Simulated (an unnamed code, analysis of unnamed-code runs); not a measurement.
# A hop of H in MgH2 (P4_2/mnm), charge +1, part 3 of 3

Aim: the barrier of one jump in MgH2 (P4_2/mnm) at charge +1: V_H hop (2.7 Å). The model is a cell of 72 host atoms with 1 H taken out; H is the atom that moves.

unnamed code; plane-wave PAW DFT, PBEsol; nudged elastic band between two relaxed defect structures at fixed charge in a uniform background.

So far, barrier forward (eV): step 4 (nudged elastic band, charge +1) 0.370.

### Step 5. Single point at the top of the path, PBEsol

A single point at the top of the band gives the levels near the gap and the populations there.

This step: plane-wave PAW DFT, PBEsol; single point of a defect supercell on a structure of the PBEsol path.

Contents of qp1_c72k1s.top.probe/input.yaml:

```yaml
crystal:
  lattice:
    - [8.95437022, 0.0, 0.0]
    - [0.0, 8.95437022, 0.0]
    - [0.0, 0.0, 9.02322147]
  atoms:
    - { symbol: Mg, position: [0.25096163, 0.25044625, 0.16599323] }
    - { symbol: Mg, position: [0.00646501, -0.00135332, -0.00125557] }
[... 22 atom lines left out ...]
    - { symbol: Mg, position: [0.2262774, 0.749918, 0.49271827] }
[... 1 atom line left out ...]
    - { symbol: H, position: [0.34559666, 0.84255763, 0.33408381] }
    - { symbol: H, position: [0.15762314, 0.64012969, 0.33157814] }
    - { symbol: H, position: [0.10197111, 0.91410718, 0.50192622] }
    - { symbol: Mg, position: [0.2363135, 0.7287901, 0.83968838] }
[... 1 atom line left out ...]
    - { symbol: H, position: [0.40216068, 0.7164122, 0.59973184] }
    - { symbol: H, position: [0.39828115, 0.5969446, 0.84537883] }
    - { symbol: H, position: [0.13788865, 0.65733117, 0.66624078] }
[... 14 atom lines left out ...]
    - { symbol: Mg, position: [0.51651705, 0.00613936, 0.66343845] }
[... 15 atom lines left out ...]
    - { symbol: H, position: [0.60537518, 0.90812233, 0.49871331] }
[... 1 atom line left out ...]
    - { symbol: Mg, position: [0.49929949, 0.51885557, 0.67461586] }
[... 2 atom lines left out ...]
    - { symbol: H, position: [0.66360059, 0.65252521, 0.66852549] }
    - { symbol: H, position: [0.59052311, 0.89347596, 0.82670252] }
total_charge: 1
basis:
  ecutwfc: 420
  xc_grid: 2
hamiltonian:
  xc: pbesol
kpoints:
  mp_grid: { grid: [1, 1, 1], shift: [0.25, 0.25, 0.25] }
scf:
  occupations: { method: fixed }
  max_iter: 150
output:
  forces: true
  eigenvalues: true
  eigenstates: { localisation: true }
  populations: true
  write_density: true
  write_potential: true
  volumetric_format: npy
  elf: true
checkpoint:
  write: "../qp1_c72k1s.top.probe.run"
  compress: false
  write_wavefunctions: false
  write_every: 100000
```

Launch:

```sh
$ dft run input.yaml --threads 32 --pin off --max-ram 84787MiB --backend cuda --events-out ev --progress --plain --runs-dir out --max-vram 78GiB
```

Numbers of over 12 decimals in the logs are rounded to 6 here.

The log of the run:

```text
[...]
Crystal: 71 atoms, lattice volume = 723.489 Å³
Basis set: ecut = 420 eV, 14111 PW (Γ), exchange–correlation on 120×120×128 points (8 copies of the dense FFT grid, shifted against one another)
Bands: 214, of which v1, the nominal top of the filled ones, is band 143 counted from 1 (142 counted from 0)
Symmetry: 1 space group operations
[...]
k-points: 1
[...]
SCF iter   1: F=—  HF=-46640.991519 eV  |F-HF|=—  |Δ(HF+E_count)|=         —  Δρ=1.03e-2  dr2=6.22e-1  ethr=1.77e-3  ⟨swp⟩=5.0  Hψ=678  notcnv=0  defer=69
[...]
SCF iter   7: F=-46640.708745 eV  HF=-46640.708745 eV  |F-HF|=2.07e-9  |Δ(HF+E_count)|=   7.24e-8  Δρ=7.63e-7  dr2=6.23e-9  ethr=3.50e-11  ⟨swp⟩=25.0  Hψ=2127  notcnv=0
SCF 1 converged in 7 iterations: F = -46640.708745 eV  dr2 = 6.23e-9
[...]
SCF converged after 7 iterations
Free energy (F): -46640.708745 eV
[...]
Internal energy: -46640.708745 eV  (E = F + TS)
E sigma→0 (E₀):  -46640.708745 eV
Fermi energy:    1.998636 eV
[...]
[... 9 atoms left out ...]
  atom  65  H     -0.00024044    -0.00255472    -0.00032429
  [... 1 atom left out ...]
  atom  67  Mg     0.00104897    -0.00684876     0.00657651
  [... 2 atoms left out ...]
  atom  70  H      0.00236993    -0.00774516     0.00297014
  [... 1 atom left out ...]
  max |Σ_I F_I| component: 8.53e-6 eV/Å
--- Band table (eV) ---
[...]
--- Löwdin populations: 71 sites ---
  site symbol       q [e]
     0     Mg      8.5603
     1     Mg      8.5637
  [... 22 atoms left out ...]
    24     Mg      8.6061
  [... 1 atom left out ...]
    26      H      1.6737
  [... 2 atoms left out ...]
    29     Mg      8.5644
  [... 1 atom left out ...]
    31      H      1.6227
    32      H      1.6767
    33      H      1.6689
  [... 14 atoms left out ...]
    48     Mg      8.5747
  [... 15 atoms left out ...]
    64      H      1.6668
  [... 1 atom left out ...]
    66     Mg      8.5712
  [... 2 atoms left out ...]
    69      H      1.6729
  [... 1 atom left out ...]
  spilling = 0.007202 (of n_electrons = 286.000000)
```

The job ended after 1.6 s (1 × NVIDIA GB200 with 32 threads of Arm Neoverse V2, shared host; peak memory 1.2 GiB).

Read from the output:

```
free energy : -46640.7087 eV
```

States next to the filling edge at the first k-point, on the run's own zero (eigenstates.tsv). The participation number counts the atoms that a state is spread over, of 71; bands count from 0.

```
spin  band  energy (eV)  occupation  participation  largest share on  share
both   137        1.627        2.00           32.4               H21   0.07
both   138        1.682        2.00           42.5               H27   0.06
both   139        1.703        2.00           31.4               H69   0.07
both   140        1.757        2.00           28.4               H57   0.07
both   141        1.786        2.00           34.5               H32   0.08
both   142        1.999        2.00           41.0               H32   0.07
both   143        5.286        0.00           22.9               H32   0.14
both   144        5.700        0.00           66.0                H9   0.02
both   145        6.300        0.00           46.3               H32   0.05
both   146        6.470        0.00           53.0              Mg37   0.04
both   147        6.495        0.00           49.0              Mg61   0.04
```

Under PBEsol at one point at (¼, ¼, ¼), the highest filled state is spread over 41 of 71 atoms, and the lowest empty one, 3.29 eV above it, is spread over 23 of 71 atoms.

Löwdin populations of the atoms near the centre, and their excess over far atoms of the same element, which can also hold differences between inequivalent host sites (the log counts sites from 0):

```
atom  distance from the centre (Å)  electrons  excess
 H32                          0.29      1.623  -0.048
Mg25                          1.58      8.606   0.048
Mg67                          2.29      8.571   0.013
 H34                          2.33      1.669  -0.002
 H27                          2.51      1.674   0.003
Mg30                          2.63      8.564   0.006
 H33                          2.63      1.677   0.006
 H65                          2.76      1.667  -0.004
```

The distance between the highest filled and the lowest empty level goes from 3.27 eV at the start to 3.29 eV at the top.

### Step 6. Results

| Property | Result |
| --- | --- |
| barrier forward | 0.37 eV |
| barrier backward | 0.36 eV |
| end less start | 0.01 eV |
| hop length | 2.55 Å |
| band iterations, as the log counts them | 6 |

In words: The top of the band lies 0.37 eV above the start and 0.36 eV above the end. For hydrogen, zero-point energy and tunnelling change the rate much, so no rate follows from this barrier alone. The order of the top as a saddle was not checked for all atoms, so a bent path could be lower. No image-charge correction is applied; it largely cancels along a path if the charge stays localised alike. Keep in mind: one k-point off the zone centre stands for the whole zone; periodic copies of the defect are only 9.0 Å apart.

[Logs are printed without paths, hosts, clocks, repeated set-up lines and the standing remarks that a program may print on its own settings, such as how far it seeks lower states.]

[Hosts, paths, dates, database ids (printed as entryN), source tags and the programs' standing remarks are cut or masked in the printed files.]
